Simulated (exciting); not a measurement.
# O K-edge absorption of BaTiO3, all-electron BSE

Wanted: the near-edge spectrum and the bound core excitons at the O K edge of BaTiO3.

Method: X-ray absorption, core-level Bethe-Salpeter equation, exchange and statically screened direct term, Tamm-Dancoff, all-electron LAPW+lo LDA, in exciting sodium.

**1. Set-up**

It takes space group Pm-3m (No. 221, cubic). Conventional cell: a = 4.006 Å, b = 4.006 Å, c = 4.006 Å, α = 90.00°, β = 90.00°, γ = 90.00°. Nearest to Ba lie 12 O at 2.83 Å. Nearest to Ti lie 6 O at 2.00 Å. Nearest to O lie 2 Ti at 2.00 Å and 4 Ba at 2.83 Å. Farther neighbours and most contacts between anions are not listed.

As a file:

```cif
data_structure
_symmetry_space_group_name_H-M 'Pm-3m'
_symmetry_Int_Tables_number 221
_cell_length_a 4.0060
_cell_length_b 4.0060
_cell_length_c 4.0060
_cell_angle_alpha 90.000
_cell_angle_beta 90.000
_cell_angle_gamma 90.000
_cell_volume 64.29
loop_
_atom_site_label
_atom_site_type_symbol
_atom_site_symmetry_multiplicity
_atom_site_Wyckoff_symbol
_atom_site_fract_x
_atom_site_fract_y
_atom_site_fract_z
_atom_site_occupancy
Ba1 Ba 1 b 0.50000 0.50000 0.50000 1
Ti1 Ti 1 a 0.00000 0.00000 0.00000 1
O1 O 3 d 0.00000 0.00000 0.50000 1
```

Differences between curves are given as r.m.s. difference over r.m.s. height.

**2. The self-consistent potential**

The species files are the program's own, with muffin-tin radii set in the input.

Input file input.xml:

```
<input>
  <title>BaTiO3</title>
  <structure speciespath="." autormt="false" epslat="1.0e-5">
    <crystal>
      <basevect>7.5702428539 0.0000000000 0.0000000000</basevect>
      <basevect>0.0000000000 7.5702428539 0.0000000000</basevect>
      <basevect>0.0000000000 0.0000000000 7.5702428539</basevect>
    </crystal>
    <species speciesfile="Ba.xml" rmt="2.341">
      <atom coord="0.5000000000 0.5000000000 0.5000000000"/>
    </species>
    <species speciesfile="Ti.xml" rmt="2.128">
      <atom coord="0.0000000000 0.0000000000 0.0000000000"/>
    </species>
    <species speciesfile="O.xml" rmt="1.543">
      <atom coord="0.0000000000 0.0000000000 0.5000000000"/>
      <atom coord="0.0000000000 0.5000000000 0.0000000000"/>
      <atom coord="0.5000000000 0.0000000000 0.0000000000"/>
    </species>
  </structure>
  <groundstate do="fromscratch" xctype="LDA_PW" ngridk="4 4 4" rgkmax="7" gmaxvr="14" nempty="8" swidth="0.001" maxscl="100" epsengy="1e-5"/>
</input>
```

Launch:

```
> OMP_NUM_THREADS=1 mpirun -n 2 exciting
```

What it wrote:

```text
EXCITING SODIUM started
********************************************************************************
* Ground-state run starting from atomic densities                              *
********************************************************************************
+ Starting initialization                                                      +
 Lattice vectors (cartesian) :
      7.5702428539      0.0000000000      0.0000000000
      0.0000000000      7.5702428539      0.0000000000
      0.0000000000      0.0000000000      7.5702428539
 Reciprocal lattice vectors (cartesian) :
      0.8299846423      0.0000000000      0.0000000000
      0.0000000000      0.8299846423      0.0000000000
      0.0000000000      0.0000000000      0.8299846423
 Unit cell volume                           :     433.8398444948
 Brillouin zone volume                      :       0.5717552608
 Species :    1 (Ba)
     parameters loaded from                 :    Ba.xml
     name                                   :    barium
     nuclear charge                         :     -56.00000000
     electronic charge                      :      56.00000000
     atomic mass                            :  250331.80700000
     muffin-tin radius                      :       2.34100000
     # of radial points in muffin-tin       :     600
     atomic positions (lattice) :
       1 :   0.00000000  0.00000000  0.00000000
 Species :    2 (Ti)
     parameters loaded from                 :    Ti.xml
     name                                   :    titanium
     nuclear charge                         :     -22.00000000
     electronic charge                      :      22.00000000
     atomic mass                            :   87256.20311000
     muffin-tin radius                      :       2.12800000
     # of radial points in muffin-tin       :     350
     atomic positions (lattice) :
       1 :   0.50000000  0.50000000  0.50000000
 Species :    3 (O)
     parameters loaded from                 :    O.xml
     name                                   :    oxygen
     nuclear charge                         :      -8.00000000
     electronic charge                      :       8.00000000
     atomic mass                            :   29165.12203000
     muffin-tin radius                      :       1.54300000
     # of radial points in muffin-tin       :     250
     atomic positions (lattice) :
       1 :   0.50000000  0.50000000  0.00000000
       2 :   0.50000000  0.00000000  0.50000000
       3 :   0.00000000  0.50000000  0.50000000
 Total number of atoms per unit cell        :       5
 Spin treatment                             :    spin-unpolarised
 Number of Bravais lattice symmetries       :      48
 Number of crystal symmetries               :      48
 k-point grid                               :       4    4    4
 Total number of k-points                   :      10
 k-point set is reduced with crystal symmetries
 R^MT_min * |G+k|_max (rgkmax)              :       7.00000000
 Species with R^MT_min                      :       3 (O)
 Maximum |G+k| for APW functions            :       4.53661698
 Maximum |G| for potential and density      :      14.00000000
 G-vector grid sizes                        :      36    36    36
 Total number of G-vectors                  :   20005
 Maximum angular momentum used for
     APW functions                          :       8
     computing H and O matrix elements      :       8
     potential and density                  :       8
     inner part of muffin-tin               :       2
 Total nuclear charge                       :    -102.00000000
 Total electronic charge                    :     102.00000000
 Total core charge                          :      52.00000000
 Total valence charge                       :      50.00000000
 Number of empty states                     :       8
 Total number of valence states             :      34
 Maximum Hamiltonian size                   :     732
 Maximum number of plane-waves              :     692
 Total number of local-orbitals             :      40
 Exchange-correlation type                  :       3
     Perdew-Wang, Phys. Rev. B 45, 13244 (1992)
 Smearing scheme                            :    Gaussian
 Smearing width                             :       0.00100000
 Using multisecant Broyden potential mixing
+ Ending initialization                                                        +
********************************************************************************
* Groundstate module started                                                   *
********************************************************************************
 Output level for this task is set to normal
+ Self-consistent loop started                                                 +
 Density and potential initialised from atomic data
+ SCF iteration number :    1                                                  +
 Total energy                               :     -9202.87621006
 _______________________________________________________________
 Fermi energy                               :         0.26261380
 Kinetic energy                             :      9769.10010224
 Coulomb energy                             :    -18714.77702188
 Exchange energy                            :      -248.25598991
 Correlation energy                         :        -8.94330051
 DOS at Fermi energy (states/Ha/cell)       :         0.00000000
 Electron charges :
     core                                   :        52.00000000
     core leakage                           :         0.00014007
     valence                                :        50.00000000
     interstitial                           :         8.04723945
     charge in muffin-tin spheres :
                  atom     1    Ba          :        52.45149412
                  atom     2    Ti          :        18.83934255
                  atom     3     O          :         7.55397462
                  atom     4     O          :         7.55397462
                  atom     5     O          :         7.55397462
     total charge in muffin-tins            :        93.95276055
     total charge                           :       102.00000000
 Estimated fundamental gap                  :         0.21708089
        valence-band maximum at   10      0.5000  0.5000  0.5000
     conduction-band minimum at    1      0.0000  0.0000  0.0000
[... further iterations ...]
| Convergence targets achieved. Performing final SCF iteration                 +
 Total energy                               :     -9209.95813717
 _______________________________________________________________
 Fermi energy                               :         0.28909314
 Kinetic energy                             :      9762.27452996
 Coulomb energy                             :    -18715.53187065
 Exchange energy                            :      -247.78000910
 Correlation energy                         :        -8.92078738
 DOS at Fermi energy (states/Ha/cell)       :         0.00000000
 Electron charges :
     core                                   :        52.00000000
     core leakage                           :         0.00013810
     valence                                :        50.00000000
     interstitial                           :         8.76771564
     charge in muffin-tin spheres :
                  atom     1    Ba          :        52.62087155
                  atom     2    Ti          :        19.73092198
                  atom     3     O          :         6.96016361
                  atom     4     O          :         6.96016361
                  atom     5     O          :         6.96016361
     total charge in muffin-tins            :        93.23228436
     total charge                           :       102.00000000
 Estimated fundamental gap                  :         0.06223813
        valence-band maximum at   10      0.5000  0.5000  0.5000
     conduction-band minimum at    1      0.0000  0.0000  0.0000
+ Self-consistent loop stopped                                                 +
 STATE.OUT is written
********************************************************************************
* Groundstate module stopped                                                   *
********************************************************************************
 Total time spent (seconds)                 :        85.33
- CAUTION! Warnings have been written in file WARNING.OUT !                    -
| EXCITING SODIUM stopped                                                      =
```

The job ended after 87 s (2 MPI ranks of Arm Neoverse V1, shared host).

The warnings file holds hints only, no warning.

The mesh shows a gap of 1.69 eV. Core levels (Dirac, from the valence top):

```csv
atom,level,energy (eV)
O,1s1/2,-500.1
```

**3. A richer basis for the empty states**

Each species file gets more local orbitals, built from u and its energy derivative at 0.15 Ha and u at 0.9 Ha.

input.xml is that of step 2.

Input file SPECIES.xml, added lines:

```
<lo l="L">  <!-- L = 0, 1, 2, and 3 from Cs on -->
  <wf matchingOrder="0" trialEnergy="0.1500" searchE="false"/>
  <wf matchingOrder="1" trialEnergy="0.1500" searchE="false"/>
  <wf matchingOrder="0" trialEnergy="0.9000" searchE="false"/>
</lo>
```

Launch:

```
> OMP_NUM_THREADS=1 mpirun -n 2 exciting
```

What it wrote:

```text
EXCITING SODIUM started
********************************************************************************
* Ground-state run starting from atomic densities                              *
********************************************************************************
+ Starting initialization                                                      +
[... lattice and species ...]
 Spin treatment                             :    spin-unpolarised
 Number of Bravais lattice symmetries       :      48
[...]
+ Self-consistent loop stopped                                                 +
 STATE.OUT is written
********************************************************************************
* Groundstate module stopped                                                   *
********************************************************************************
 Total time spent (seconds)                 :        89.20
- CAUTION! Warnings have been written in file WARNING.OUT !                    -
| EXCITING SODIUM stopped                                                      =
[key lines of the parts left out:]
Total energy                               :     -9209.95992842
Fermi energy                               :         0.28971638
```

The job ended after 90 s (2 MPI ranks).

Against the first ground state the total energy moves by -10 meV an atom and the gap by 0.00 eV.

[end of part 1 of 3]

[Banner, clock and machine lines of the logs are left out without a mark of their own.]

[Logs are printed without paths, hosts, clocks, repeated set-up lines and the standing remarks that a program may print on its own settings, such as how far it seeks lower states.]

[Hosts, paths, dates, database ids (printed as entryN), source tags and the programs' standing remarks are cut or masked in the printed files.]
